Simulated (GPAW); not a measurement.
CaMgAsO4F (Tilasite, C2/c), F K edge of atom 7, with 2 Mg at 1.91 Å and 1 Ca at 2.24 Å (distorted trigonal planar, site symmetry 2). Method: GPAW, LDA, full core hole (charged cell), 16-atom cell with 5.6 Å between holes, 4×4×3 k points, dipole transitions, Gaussian full width 0.9 eV up to 4 eV, rising linearly to 3.5 eV at 25 eV.

```
As Ca Mg F O
1.0
     3.34050   -4.47500    0.00000
     3.34050    4.47500    0.00000
    -2.76477    0.00000    6.48178
As Ca Mg F O
2 2 2 2 8
Direct
  0.32050 0.67950 0.25000
  0.67950 0.32050 0.75000
  0.66780 0.33220 0.25000
  0.33220 0.66780 0.75000
  0.00000 0.00000 0.00000
  0.00000 0.00000 0.50000
  0.91810 0.08190 0.25000
  0.08190 0.91810 0.75000
  0.67160 0.10140 0.87950
  0.89860 0.32840 0.62050
  0.32840 0.89860 0.12050
  0.10140 0.67160 0.37950
  0.61410 0.74170 0.42290
  0.25830 0.38590 0.07710
  0.38590 0.25830 0.57710
  0.74170 0.61410 0.92290
```

Energy from the lowest empty level; a common scale on which the isotropic spectrum has a mean of 1 over the first 20 eV.

| E (eV) | curve 1 | curve 2 | curve 3 |
| --- | --- | --- | --- |
| -2.0 | 0.00 | 0.00 | 0.00 |
| -1.5 | 0.00 | 0.00 | 0.00 |
| -1.0 | 0.00 | 0.00 | 0.00 |
| -0.5 | 0.00 | 0.00 | 0.00 |
| 0.0 | 0.01 | 0.01 | 0.01 |
| 0.5 | 0.07 | 0.04 | 0.04 |
| 1.0 | 0.20 | 0.09 | 0.12 |
| 1.5 | 0.43 | 0.16 | 0.31 |
| 2.0 | 0.58 | 0.18 | 0.56 |
| 2.5 | 0.72 | 0.22 | 1.17 |
| 3.0 | 0.76 | 0.66 | 1.10 |
| 3.5 | 0.88 | 1.29 | 0.85 |
| 4.0 | 0.83 | 1.68 | 0.79 |
| 4.5 | 0.71 | 2.57 | 0.75 |
| 5.0 | 0.66 | 2.71 | 0.89 |
| 5.5 | 0.64 | 2.41 | 1.01 |
| 6.0 | 0.74 | 2.49 | 1.20 |
| 6.5 | 1.06 | 2.68 | 1.59 |
| 7.0 | 1.71 | 2.64 | 2.05 |
| 7.5 | 2.88 | 2.32 | 2.62 |
| 8.0 | 4.12 | 1.71 | 2.96 |
| 8.5 | 4.19 | 1.05 | 2.66 |
| 9.0 | 2.97 | 0.57 | 1.91 |
| 9.5 | 1.78 | 0.31 | 1.20 |
| 10.0 | 1.27 | 0.24 | 0.81 |
| 10.5 | 1.17 | 0.27 | 0.69 |
| 11.0 | 1.18 | 0.37 | 0.70 |
| 11.5 | 1.21 | 0.52 | 0.72 |
| 12.0 | 1.25 | 0.69 | 0.70 |
| 12.5 | 1.26 | 0.84 | 0.65 |
| 13.0 | 1.21 | 0.93 | 0.58 |
| 13.5 | 1.09 | 0.94 | 0.51 |
| 14.0 | 0.92 | 0.87 | 0.46 |
| 14.5 | 0.75 | 0.77 | 0.42 |
| 15.0 | 0.61 | 0.66 | 0.40 |
| 15.5 | 0.53 | 0.58 | 0.43 |
| 16.0 | 0.50 | 0.55 | 0.48 |
| 16.5 | 0.52 | 0.56 | 0.56 |
| 17.0 | 0.56 | 0.58 | 0.63 |
| 17.5 | 0.60 | 0.62 | 0.69 |
| 18.0 | 0.65 | 0.65 | 0.72 |
| 18.5 | 0.71 | 0.69 | 0.73 |
| 19.0 | 0.79 | 0.73 | 0.73 |
| 19.5 | 0.89 | 0.78 | 0.74 |
| 20.0 | 1.00 | 0.84 | 0.76 |
| 20.5 | 1.10 | 0.91 | 0.79 |
| 21.0 | 1.19 | 0.97 | 0.84 |
| 21.5 | 1.25 | 1.03 | 0.90 |
| 22.0 | 1.29 | 1.07 | 0.98 |
| 22.5 | 1.31 | 1.09 | 1.05 |
| 23.0 | 1.31 | 1.10 | 1.11 |
| 23.5 | 1.30 | 1.10 | 1.16 |
| 24.0 | 1.27 | 1.10 | 1.18 |
| 24.5 | 1.22 | 1.11 | 1.20 |
| 25.0 | 1.14 | 1.13 | 1.21 |
| 25.5 | 1.06 | 1.17 | 1.22 |
| 26.0 | 0.96 | 1.21 | 1.23 |
| 26.5 | 0.88 | 1.25 | 1.23 |
| 27.0 | 0.80 | 1.28 | 1.22 |
| 27.5 | 0.73 | 1.31 | 1.20 |
| 28.0 | 0.68 | 1.33 | 1.18 |
| 28.5 | 0.65 | 1.35 | 1.14 |
| 29.0 | 0.64 | 1.37 | 1.11 |
| 29.5 | 0.64 | 1.38 | 1.07 |
| 30.0 | 0.65 | 1.37 | 1.04 |

Question: The curves are for the electric vector along different Cartesian axes of the cell as given, averaged over the symmetry-equivalent atoms. Which is which?

Curve 1: along z, main maxima 3.7 eV (0.89), 8.3 eV (4.36), 12.4 eV (1.27) and 22.9 eV (1.31). Curve 2: along y, main maxima 4.8 eV (2.78), 6.6 eV (2.69) and 13.3 eV (0.94). Curve 3: along x, main maxima 2.7 eV (1.27) and 8.0 eV (2.96). A K edge sees empty p states on the absorber. Each direction probes the empty orbitals that point along it. The holes are only 5.6 Å apart, so the shape is probably not converged with cell size; no larger cell was run here. The mesh is coarse (0.32 Å⁻¹ between points), so small maxima may be mesh ripples.

Measured cost of the runs behind these results (GPAW, LDA, CaMgAsO4F, 16 atoms, cutoff 500 eV), all on 4 MPI ranks of Intel Xeon Platinum 8488C (Sapphire Rapids), shared host:

| run | k-mesh | spectrum's k-mesh | empty bands | core hole | wall time |
| --- | --- | --- | --- | --- | --- |
| SCF | 4×4×3 | – | – | – | 65 s |
| core-level spectrum | 3×3×3 | 4×4×3 | 118 | FCH | 1.9 min |

[Banner, clock and machine lines of the logs are left out without a mark of their own.]

[Logs are printed without paths, hosts, clocks, repeated set-up lines and the standing remarks that a program may print on its own settings, such as how far it seeks lower states.]

[Hosts, paths, dates, database ids (printed as entryN), source tags and the programs' standing remarks are cut or masked in the printed files.]

[Lists of maxima count a maximum above −3 eV only where it reaches 4 % of the highest in the window and stands out from its surroundings by 2 % of it (1.5 % where it reaches 55 %); shoulders and weaker maxima are passed over, and of the rest the first, up to two pre-edge ones and the few strongest are named.]
